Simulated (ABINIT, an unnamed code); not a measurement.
## Ho (P6_3/mmc): electron-phonon coupling

Wanted: the coupling constant λ of Ho (P6_3/mmc) at ambient pressure.

Calculated with ABINIT 10.8.3; DFT PBE, scalar-relativistic, plane waves, PseudoDojo norm-conserving, 4f in core pseudopotentials.

**1. The structure**

The structure is hexagonal, space group P6_3/mmc (No. 194). The conventional cell has a = 3.577 Å, b = 3.577 Å, c = 5.616 Å, α = 90.00°, β = 90.00°, γ = 120.00°. Nearest to Ho lie 12 Ho at 3.49 to 3.58 Å.

Structure file:

```
Ho
1.0
     3.57730    0.00000    0.00000
    -1.78865    3.09803    0.00000
     0.00000    0.00000    5.61580
Ho
2
Direct
  0.33333 0.66667 0.25000
  0.66667 0.33333 0.75000
```

**2. A first look**

A first run with smearing and empty bands tells whether the crystal has a gap, which decides between fixed occupations and smearing later on.

Input file probe.abi:

```
# ground state
tolvrs 1.0d-08
prtden 1
prtwf 1

# basis, mesh and filling
ecut 21.0
ngkpt 6 6 4
nshiftk 1
shiftk 0.0 0.0 0.0
istwfk *1
occopt 7
tsmear 0.005
nband 18
nstep 100
diemac 9.0
prtebands 0
prtgsr 0

# cell and atoms
acell 3*1.0 Angstrom
rprim 
    3.5773 0.0 0.0
    -1.78865 3.098032677 0.0
    0.0 0.0 5.6158
ntypat 1
znucl 67
natom 2
typat 1 1
xred 
    1/3 2/3 0.25
    2/3 1/3 0.75
pp_dirpath "./pseudo"
pseudos "Ho.upf"
```

Run with:

```bash
> OMP_NUM_THREADS=1 mpirun -n 16 abinit probe.abi > probe.log
```

Numbers of over 12 decimals in the logs are rounded to 6 here.

probe.abo, the main output file:

```text
[banners, grids, parts of the stress and lines that vanish by symmetry left out]
- input  file    -> probe.abi
- output file    -> probe.abo
- root for input  files -> probei
[...]
Symmetries : space group P6_3/m m c (#194); Bravais hP (primitive hexag.)
[...]
mpw =        1942          nfft =       40500          nkpt =          21
[...]
== DATASET  1 ==================================================================
[...]
-    --> not optimal distribution: autoparal keyword recommended in input file <--
[...]
cutoff_energies: {ecut:  21.0, pawecutdg:  -1.0, }
[...]
ETOT  1  -88.266441450996    -8.827E+01 4.840E-02 4.293E+00
 ETOT  2  -88.300187449505    -3.375E-02 4.249E-03 1.365E-01
 ETOT  3  -88.300236558342    -4.911E-05 5.451E-04 6.985E-04
 ETOT  4  -88.300236661990    -1.036E-07 2.307E-04 1.257E-05
 ETOT  5  -88.300236665434    -3.444E-09 1.321E-04 2.227E-07
 ETOT  6  -88.300236665488    -5.362E-11 9.419E-05 7.631E-10
 At SCF step    6       vres2   =  7.63E-10 < tolvrs=  1.00E-08 =>converged.
[...]
sigma(1 1)=  7.28148537E-06  sigma(3 2)=  0.00000000E+00
  sigma(2 2)=  7.28148518E-06  sigma(3 1)=  0.00000000E+00
  sigma(3 3)=  3.34930853E-05  sigma(2 1)=  0.00000000E+00
[...]
convergence: {deltae: -5.362E-11, res2:  7.631E-10, residm:  9.419E-05, diffor: null, }
etotal    :  -8.83002367E+01
[...]
sigma(1 1)=  7.28148537E-06  sigma(3 2)=  0.00000000E+00
  sigma(2 2)=  7.28148518E-06  sigma(3 1)=  0.00000000E+00
  sigma(3 3)=  3.34930853E-05  sigma(2 1)=  0.00000000E+00
[...]
- sigma(1 1)=  2.14228696E-01  sigma(3 2)=  0.00000000E+00
- sigma(2 2)=  2.14228690E-01  sigma(3 1)=  0.00000000E+00
- sigma(3 3)=  9.85400591E-01  sigma(2 1)=  0.00000000E+00
[...]
fcart     -3.9831338948E-29  2.2996634263E-29  1.2990880764E-26
           strten      7.2814853691E-06  7.2814851815E-06  3.3493085314E-05
================================================================================

[key lines of the parts left out:]
pressure_GPa:  -4.7129E-01
```

Elapsed: 5.6 s, on 16 MPI ranks of Arm Neoverse N1, shared host.

Numbers from this step:

| Item | Value |
| --- | --- |
| volume per atom | 31.12 Å³ |
| pressure | -0.4713 GPa |
| gap on the k-mesh | 0 eV |

No gap opens on this mesh, so smearing is kept; the printed pressure holds the stress of the finite basis too.

**3. Relaxation**

The harmonic expansion needs vanishing forces, and a free crystal bears no stress, so cell and atoms are brought to rest. Stress is more sensitive to the basis than forces are: the last 3 Ha under the cutoff are smoothed with ecutsm, and the cutoff is raised above that of the later runs.

Input file relax.abi:

```
# relaxation
ionmov 2
optcell 2
dilatmx 1.08
ntime 40
tolmxf 1.0d-05
tolvrs 1.0d-14
prtwf 0
prtden 0
chksymtnons 0

# basis, mesh and filling
ecut 27.0
ecutsm 3.0
ngkpt 9 9 6
nshiftk 1
shiftk 0.0 0.0 0.0
istwfk *1
occopt 7
tsmear 0.01
nband 18
nstep 100
diemac 1000000.0
prtebands 0
prtgsr 0

# cell and atoms
acell 3*1.0 Angstrom
rprim 
    3.5773 0.0 0.0
    -1.78865 3.098032677 0.0
    0.0 0.0 5.6158
ntypat 1
znucl 67
natom 2
typat 1 1
xred 
    1/3 2/3 0.25
    2/3 1/3 0.75
pp_dirpath "./pseudo"
pseudos "Ho.upf"
```

Run with:

```bash
> OMP_NUM_THREADS=1 mpirun -n 16 abinit relax.abi > relax.log
```

relax.abo, the main output file:

```text
[banners, grids, parts of the stress and lines that vanish by symmetry left out]
- input  file    -> relax.abi
- output file    -> relax.abo
- root for input  files -> relaxi
[...]
Symmetries : space group P6_3/m m c (#194); Bravais hP (primitive hexag.)
[...]
mpw =        3590          nfft =       69984          nkpt =          48
[...]
== DATASET  1 ==================================================================
[...]
cutoff_energies: {ecut:  27.0, pawecutdg:  -1.0, }
[...]
ETOT  1  -88.264755505579    -8.826E+01 4.077E-02 6.021E+00
 ETOT  2  -88.302236594817    -3.748E-02 4.878E-03 8.285E-02
 ETOT  3  -88.302253026632    -1.643E-05 6.657E-04 3.834E-03
 ETOT  4  -88.302253571673    -5.450E-07 6.808E-04 3.061E-05
 ETOT  5  -88.302253574915    -3.242E-09 5.009E-04 6.070E-07
[...]
At SCF step   10       vres2   =  1.70E-16 < tolvrs=  1.00E-14 =>converged.
[...]
sigma(1 1)= -3.74909639E-06  sigma(3 2)=  0.00000000E+00
  sigma(2 2)= -3.74909658E-06  sigma(3 1)=  0.00000000E+00
  sigma(3 3)=  5.84276816E-06  sigma(2 1)=  0.00000000E+00
[...]
convergence: {deltae:  7.105E-14, res2:  1.696E-16, residm:  5.805E-05, diffor: null, }
etotal    :  -8.83022536E+01
[...]
ETOT  1  -88.302254196919    -8.830E+01 3.388E-05 6.060E-04
[...]
At SCF step    7       vres2   =  9.13E-16 < tolvrs=  1.00E-14 =>converged.
[...]
sigma(1 1)= -3.49746467E-06  sigma(3 2)=  0.00000000E+00
  sigma(2 2)= -3.49746486E-06  sigma(3 1)=  0.00000000E+00
  sigma(3 3)=  5.52207728E-06  sigma(2 1)=  0.00000000E+00
[...]
convergence: {deltae:  9.805E-13, res2:  9.135E-16, residm:  1.406E-05, diffor: null, }
etotal    :  -8.83022543E+01
[...]
ETOT  1  -88.302226992151    -8.830E+01 2.619E-04 1.437E-01
[...]
At SCF step    8       vres2   =  1.52E-15 < tolvrs=  1.00E-14 =>converged.
[...]
sigma(1 1)=  3.63392297E-07  sigma(3 2)=  0.00000000E+00
  sigma(2 2)=  3.63392110E-07  sigma(3 1)=  0.00000000E+00
  sigma(3 3)=  4.24769443E-07  sigma(2 1)=  0.00000000E+00
[...]
convergence: {deltae:  1.293E-12, res2:  1.524E-15, residm:  7.008E-06, diffor: null, }
etotal    :  -8.83022601E+01
[...]
ETOT  1  -88.302260064186    -8.830E+01 5.666E-06 2.939E-05
[...]
At SCF step    7       vres2   =  9.48E-17 < tolvrs=  1.00E-14 =>converged.
[...]
sigma(1 1)=  3.04663122E-07  sigma(3 2)=  0.00000000E+00
  sigma(2 2)=  3.04662934E-07  sigma(3 1)=  0.00000000E+00
  sigma(3 3)=  3.86007398E-07  sigma(2 1)=  0.00000000E+00
[...]
convergence: {deltae:  3.837E-13, res2:  9.479E-17, residm:  1.241E-06, diffor: null, }
etotal    :  -8.83022601E+01
[...]
ETOT  1  -88.302259915731    -8.830E+01 9.675E-07 1.159E-03
[...]
ETOT  6  -88.302260085056     2.188E-12 4.435E-07 4.421E-13
 ETOT  7  -88.302260085057    -9.663E-13 7.933E-07 2.240E-15
 At SCF step    7       vres2   =  2.24E-15 < tolvrs=  1.00E-14 =>converged.
[...]
sigma(1 1)= -3.94268038E-09  sigma(3 2)=  0.00000000E+00
  sigma(2 2)= -3.94286762E-09  sigma(3 1)=  0.00000000E+00
  sigma(3 3)=  2.39924020E-08  sigma(2 1)=  0.00000000E+00
[...]
convergence: {deltae: -9.663E-13, res2:  2.240E-15, residm:  7.933E-07, diffor: null, }
etotal    :  -8.83022601E+01
[...]
At Broyd/MD step   5, gradients are converged :
[...]
sigma(1 1)= -3.94268038E-09  sigma(3 2)=  0.00000000E+00
  sigma(2 2)= -3.94286762E-09  sigma(3 1)=  0.00000000E+00
  sigma(3 3)=  2.39924020E-08  sigma(2 1)=  0.00000000E+00
[...]
- sigma(1 1)= -1.15997662E-04  sigma(3 2)=  0.00000000E+00
- sigma(2 2)= -1.16003170E-04  sigma(3 1)=  0.00000000E+00
- sigma(3 3)=  7.05880838E-04  sigma(2 1)=  0.00000000E+00
[...]
fcart      9.9402681156E-30  5.1651148250E-29 -0.0000000000E+00
           strten     -3.9426803827E-09 -3.9428676235E-09  2.3992402011E-08
================================================================================

[key lines of the parts left out:]
pressure_GPa:  -1.5796E-04
Total energy (etotal) [Ha]= -8.83022600850572E+01
```

The job ended after 47 s (16 MPI ranks).

Relaxation path:

```csv
step,energy less that of the first step (eV),largest force (eV/Å),volume (Å³)
1,0.0000,0.0000,62.24
2,0.0000,0.0000,62.24
3,-0.0002,0.0000,62.29
4,-0.0002,0.0000,62.28
5,-0.0002,0.0000,62.27
```

```csv
"conventional cell, symmetrised",before,after,change
a (Å),3.577,3.584,+0.2 %
b (Å),3.577,3.584,+0.2 %
c (Å),5.616,5.599,-0.3 %
volume (Å³/atom),31.12,31.13,+0.1 %
```

The relaxed structure:

```xyz
2
Lattice="3.5836 0.0000 0.0000 -1.7918 3.1035 0.0000 0.0000 0.0000 5.5989" Properties=species:S:1:pos:R:3 pbc="T T T"
Ho    0.0000    2.0690    1.3997
Ho    1.7918    1.0345    4.1992
```

Read from the output:

* volume per atom: 31.13 Å³
* pressure: -1.58e-4 GPa

The volume changes by +0.1 % in this run and stands +0.1 % from the first cell.

**4. Ground state**

First-order wavefunctions inherit every error of the ground state, hence the very tight tolvrs. Smearing stays on, as the first look found no gap above 0.3 eV.

Input file gs.abi:

```
# ground state
tolvrs 1.0d-16
prtden 1
prtwf 1

# basis, mesh and filling
ecut 21.0
ngkpt 12 12 6
nshiftk 1
shiftk 0.0 0.0 0.0
istwfk *1
occopt 7
tsmear 0.01
nband 18
nstep 100
diemac 1000000.0
prtebands 0
prtgsr 0

# cell and atoms
acell 3*1.0 Angstrom
rprim 
    3.583621872 0.0 0.0
    -1.791810936 3.103507578 0.0
    0.0 0.0 5.598868385
ntypat 1
znucl 67
natom 2
typat 1 1
xred 
    1/3 2/3 0.25
    2/3 1/3 0.75
pp_dirpath "./pseudo"
pseudos "Ho.upf"
```

Run with:

```bash
> OMP_NUM_THREADS=1 mpirun -n 16 abinit gs.abi > gs.log
```

gs.abo, the main output file:

```text
[banners, grids, parts of the stress and lines that vanish by symmetry left out]
- input  file    -> gs.abi
- output file    -> gs.abo
- root for input  files -> gsi
[...]
Symmetries : space group P6_3/m m c (#194); Bravais hP (primitive hexag.)
[...]
mpw =        1956          nfft =       40500          nkpt =          76
[...]
== DATASET  1 ==================================================================
[...]
cutoff_energies: {ecut:  21.0, pawecutdg:  -1.0, }
[...]
ETOT  1  -88.269507553078    -8.827E+01 4.393E-02 3.866E+00
 ETOT  2  -88.301563197620    -3.206E-02 9.131E-03 5.122E-02
 ETOT  3  -88.301584127799    -2.093E-05 3.534E-03 1.390E-03
 ETOT  4  -88.301584431027    -3.032E-07 7.923E-04 1.495E-05
 ETOT  5  -88.301584434481    -3.454E-09 1.102E-03 2.147E-07
[...]
ETOT 11  -88.301584434533    -4.263E-14 5.995E-05 1.822E-16
 ETOT 12  -88.301584434534    -3.411E-13 5.276E-05 4.994E-17
 At SCF step   12       vres2   =  4.99E-17 < tolvrs=  1.00E-16 =>converged.
[...]
sigma(1 1)=  1.79992603E-05  sigma(3 2)=  0.00000000E+00
  sigma(2 2)=  1.79992635E-05  sigma(3 1)=  0.00000000E+00
  sigma(3 3)=  1.79736571E-05  sigma(2 1)=  0.00000000E+00
[...]
convergence: {deltae: -3.411E-13, res2:  4.994E-17, residm:  5.276E-05, diffor: null, }
etotal    :  -8.83015844E+01
[...]
sigma(1 1)=  1.79992603E-05  sigma(3 2)=  0.00000000E+00
  sigma(2 2)=  1.79992635E-05  sigma(3 1)=  0.00000000E+00
  sigma(3 3)=  1.79736571E-05  sigma(2 1)=  0.00000000E+00
[...]
- sigma(1 1)=  5.29556521E-01  sigma(3 2)=  0.00000000E+00
- sigma(2 2)=  5.29556615E-01  sigma(3 1)=  0.00000000E+00
- sigma(3 3)=  5.28803249E-01  sigma(2 1)=  0.00000000E+00
[...]
fcart      6.3617715889E-28  3.6729705402E-28 -0.0000000000E+00
           strten      1.7999260317E-05  1.7999263488E-05  1.7973657104E-05
================================================================================

[key lines of the parts left out:]
pressure_GPa:  -5.2931E-01
```

Run time: 15 s. Hardware: 16 MPI ranks; 3.9 min of CPU time.

Read from the output:

| Item | Value |
| --- | --- |
| pressure | -0.5293 GPa |

The cell stands at -0.53 GPa: the relaxation ran with a smoothed and higher cutoff and on another k mesh.

[end of part 1 of 6]

[Host names and launcher messages were left out of these logs when they were recorded.]

[Logs are printed without paths, hosts, clocks, repeated set-up lines and the standing remarks that a program may print on its own settings, such as how far it seeks lower states.]

[Hosts, paths, dates, database ids (printed as entryN), source tags and the programs' standing remarks are cut or masked in the printed files.]
